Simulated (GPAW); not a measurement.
**Energy-loss spectra of Cd at finite momentum**

What would EELS show for Cd at finite q?

Main program and level: GPAW 26.7.0; DFT, PBE, plane-wave PAW (GPAW data sets), scalar-relativistic, RPA, finite momentum transfer.

### Step 1. The starting structure

It takes space group P6_3/mmc (No. 194, hexagonal). Conventional cell: a = 2.979 Å, b = 2.979 Å, c = 5.618 Å, α = 90.00°, β = 90.00°, γ = 120.00°. Nearest to Cd lie 12 Cd at 2.98 to 3.29 Å.

As a file:

```
Cd
1.0
     2.97887    0.00000    0.00000
    -1.48944    2.57978    0.00000
     0.00000    0.00000    5.61765
Cd
2
Cartesian
  1.4894 0.8599 4.2132
  0.0000 1.7199 1.4044
```

### Step 2. Bands for the response

The response needs many more empty bands than the density does.

This step: DFT, PBE, plane-wave PAW (GPAW data sets), scalar-relativistic, bands at fixed density (GPAW 26.7.0).

File nscf.py:

```python
from ase.dft.bandgap import bandgap
from gpaw import GPAW, FermiDirac

calc = GPAW('gs.gpw').fixed_density(kpts={'size': (18, 18, 8), 'gamma': True}, nbands=51, convergence={'bands': 45},
                                    occupations=FermiDirac(0.05), txt='nscf.txt')
print('gap (eV)', bandgap(calc, output=None)[0])
print('direct gap (eV)', bandgap(calc, direct=True, output=None)[0])
print('top band over the Fermi level (eV)', min(calc.get_eigenvalues(kpt=k)[44] for k in range(len(calc.get_ibz_k_points()))) - calc.get_fermi_level())
calc.write('full.gpw', mode='all')
```

On the command line:

```
$ OMP_NUM_THREADS=1 python nscf.py
```

Numbers of over 12 decimals in the logs are rounded to 6 here.

What it wrote:

```text
Diagonalizing LCAO Hamiltonian
Converting LCAO to pw mode
convergence criteria:
- Maximum integral of absolute [eigenst]ate change: 4e-08 eV^2 / valence electron
maximum number of iterations: 150

SCF iterations
|iter     |      energy | eigst |  dens |
|iter:   1||             | +3.66 |       |
|iter:   2||             | +2.31 |       |
|iter:   3||             | +1.29 |       |
[...]
|iter:  15||             | -6.83 |       |
|iter:  16||             | -7.31 |       |
|iter:  17||             | -7.66c|       |
SCF steps: 17
  __  _  _
 | _ |_)|_||  |
 |__||  | ||/\| - 26.7.0

Versions:
  Python: 3.12.14
  ASE:    3.29.0
  Numpy:  2.5.5
  Scipy:  1.18.1
  Libxc:  7.0.0

Input parameters:
  mode=PW(ecut=500.0),
  convergence={'bands': 45},
  gpts=array([16, 16, 30]),
  kpts=MonkhorstPack(size=(18, 18, 8), gamma=True),
  maxiter=150,
  nbands=51,
  occupations=Occupations(name='fermi-dirac', width=0.05, fixmagmom=False),
  parallel={},
  xc=XC(name='PBE')

--- standard output ---
gap (eV) 0.0
direct gap (eV) 0.0
top band over the Fermi level (eV) 37.380200
```

It took 6.1 min on 1 thread of Arm Neoverse V1, shared host; peak memory 0.43 GiB.

### Step 3. Loss at finite momentum

The inverse dielectric function at finite momentum is what electrons and inelastic X-rays measure.

This step: DFT, PBE, plane-wave PAW (GPAW data sets), scalar-relativistic, RPA, finite momentum transfer (GPAW 26.7.0).

File eels.py:

```python
import numpy as np
from gpaw.response.df import DielectricFunction

df = DielectricFunction('full.gpw', frequencies={'type': 'nonlinear', 'domega0': 0.03, 'omega2': 8},
                        ecut=50,
                        eta=0.15,
                        nbands=45,
                        txt='df.txt')
for i, q_c in enumerate([[0.0555555556, 0.0000000000, 0.0000000000], [0.1666666667, 0.0000000000, 0.0000000000], [0.2222222222, 0.0000000000, 0.0000000000], [0.2777777778, 0.0000000000, 0.0000000000], [0.3333333333, 0.0000000000, 0.0000000000], [0.4444444444, 0.0000000000, 0.0000000000]]):
    df.get_eels_spectrum(xc='RPA', q_c=np.array(q_c), filename=f'eels_{i}.csv')
```

On the command line:

```
$ OMP_NUM_THREADS=1 python eels.py
```

What it wrote:

```text
Using integrator: PointIntegrator
NonLinearFrequencyDescriptor(from 0.000 to 55.235 eV, 478 points)
Nonperiodic BCs:  [False False False]
Using integrator: PointIntegrator
NonLinearFrequencyDescriptor(from 0.000 to 55.235 eV, 478 points)
Nonperiodic BCs:  [False False False]
Using integrator: PointIntegrator

Calculating chi0 body with:
    Ground state adapter containing:
    Number of spins: 1
    Number of kpoints: 2592
    Number of irreducible kpoints: 266
    Number of completely occupied states: 10
    Number of partially occupied states: 14

    Linear response parametrization:
    q_c: [0.0555555556, 0.0, 0.0]
    Number of frequency points: 478
    Planewave cutoff: 50.0
    Number of bands: 45
    Number of planewaves: 37
    Broadening (eta): 0.15

Integrating chi0 body.

Symmetries of q_c:
    Direct symmetries (Uq -> q): 2
    Indirect symmetries (TUq -> q): 0
In total 2 allowed symmetries.

1368 groups of equivalent kpoints. 47.222222% reduction.

Integral kind: spectral function
```

Run time: 8.3 min. Hardware: 1 thread; peak memory 0.24 GiB.

Read-outs, printed or worked out from the files:

| Item | Value |
| --- | --- |
| centre of weight of the strongest loss peak in the window | 8.404 eV |

The loss function −Im 1/ε(q,E) has structure finer than the step of the table below, so its rows give means over 2 eV, whole bins alone (the curve runs from 0 to 36 eV). Peaks (eV: height): q = 0.14 Å⁻¹ 8.4: 2.58, 18.5: 0.956, 24.2: 0.736; q = 0.41 Å⁻¹ 8.9: 1.35, 12.0: 1.11, 18.6: 0.910, 24.2: 0.718; q = 0.54 Å⁻¹ 12.1: 1.19, 18.7: 0.909, 24.2: 0.691; q = 0.68 Å⁻¹ 12.6: 1.27, 18.3: 0.923, 24.2: 0.670; q = 0.81 Å⁻¹ 13.3: 1.32, 18.4: 0.951, 24.3: 0.636.

The momentum lies along (0.87, 0.50, 0.00); sum at mesh points, not converged in k. Table of loss function −Im 1/ε(q,E) by energy loss; means over each step:

| energy loss (eV) | q = 0.14 Å⁻¹ | q = 0.41 Å⁻¹ | q = 0.54 Å⁻¹ | q = 0.68 Å⁻¹ | q = 0.81 Å⁻¹ | q = 1.08 Å⁻¹ |
| --- | --- | --- | --- | --- | --- | --- |
| 2 | 0.0136 | 0.0317 | 0.0382 | 0.0431 | 0.0434 | 0.0370 |
| 4 | 0.0276 | 0.0485 | 0.0716 | 0.0846 | 0.0890 | 0.0845 |
| 6 | 0.0898 | 0.0615 | 0.0916 | 0.116 | 0.128 | 0.127 |
| 8 | 1.16 | 0.552 | 0.229 | 0.185 | 0.186 | 0.163 |
| 10 | 0.924 | 1.06 | 0.934 | 0.493 | 0.286 | 0.248 |
| 12 | 0.959 | 1.03 | 1.10 | 1.11 | 0.727 | 0.378 |
| 14 | 0.778 | 0.839 | 0.904 | 1.02 | 1.14 | 0.503 |
| 16 | 0.649 | 0.672 | 0.699 | 0.747 | 0.861 | 0.961 |
| 18 | 0.843 | 0.835 | 0.835 | 0.843 | 0.870 | 1.08 |
| 20 | 0.643 | 0.639 | 0.639 | 0.647 | 0.660 | 0.734 |
| 22 | 0.476 | 0.483 | 0.490 | 0.493 | 0.495 | 0.516 |
| 24 | 0.690 | 0.679 | 0.662 | 0.643 | 0.623 | 0.590 |
| 26 | 0.577 | 0.559 | 0.550 | 0.536 | 0.515 | 0.482 |
| 28 | 0.487 | 0.484 | 0.478 | 0.467 | 0.459 | 0.441 |
| 30 | 0.459 | 0.451 | 0.442 | 0.434 | 0.425 | 0.399 |
| 32 | 0.496 | 0.476 | 0.464 | 0.448 | 0.433 | 0.398 |
| 34 | 0.551 | 0.528 | 0.508 | 0.487 | 0.463 | 0.424 |

### Step 4. What came out

- centre of weight of the strongest loss peak in the window (loss at finite momentum, q = 0.14 per Å): 8.40 eV

**Reading.** At q = 0.14 Å⁻¹ the loss function has distinct maxima near 8.4 eV, 12.0 eV, 18.5 eV and 24.2 eV. Heights and fine structure depend on the k-mesh and the broadening typed. The window ends at 36 eV, and stronger loss can lie above it. 

[Machine, clock and banner lines and Python warnings are left out of the logs.]

[Logs are printed without paths, hosts, clocks, repeated set-up lines and the standing remarks that a program may print on its own settings, such as how far it seeks lower states.]

[Hosts, paths, dates, database ids (printed as entryN), source tags and the programs' standing remarks are cut or masked in the printed files.]
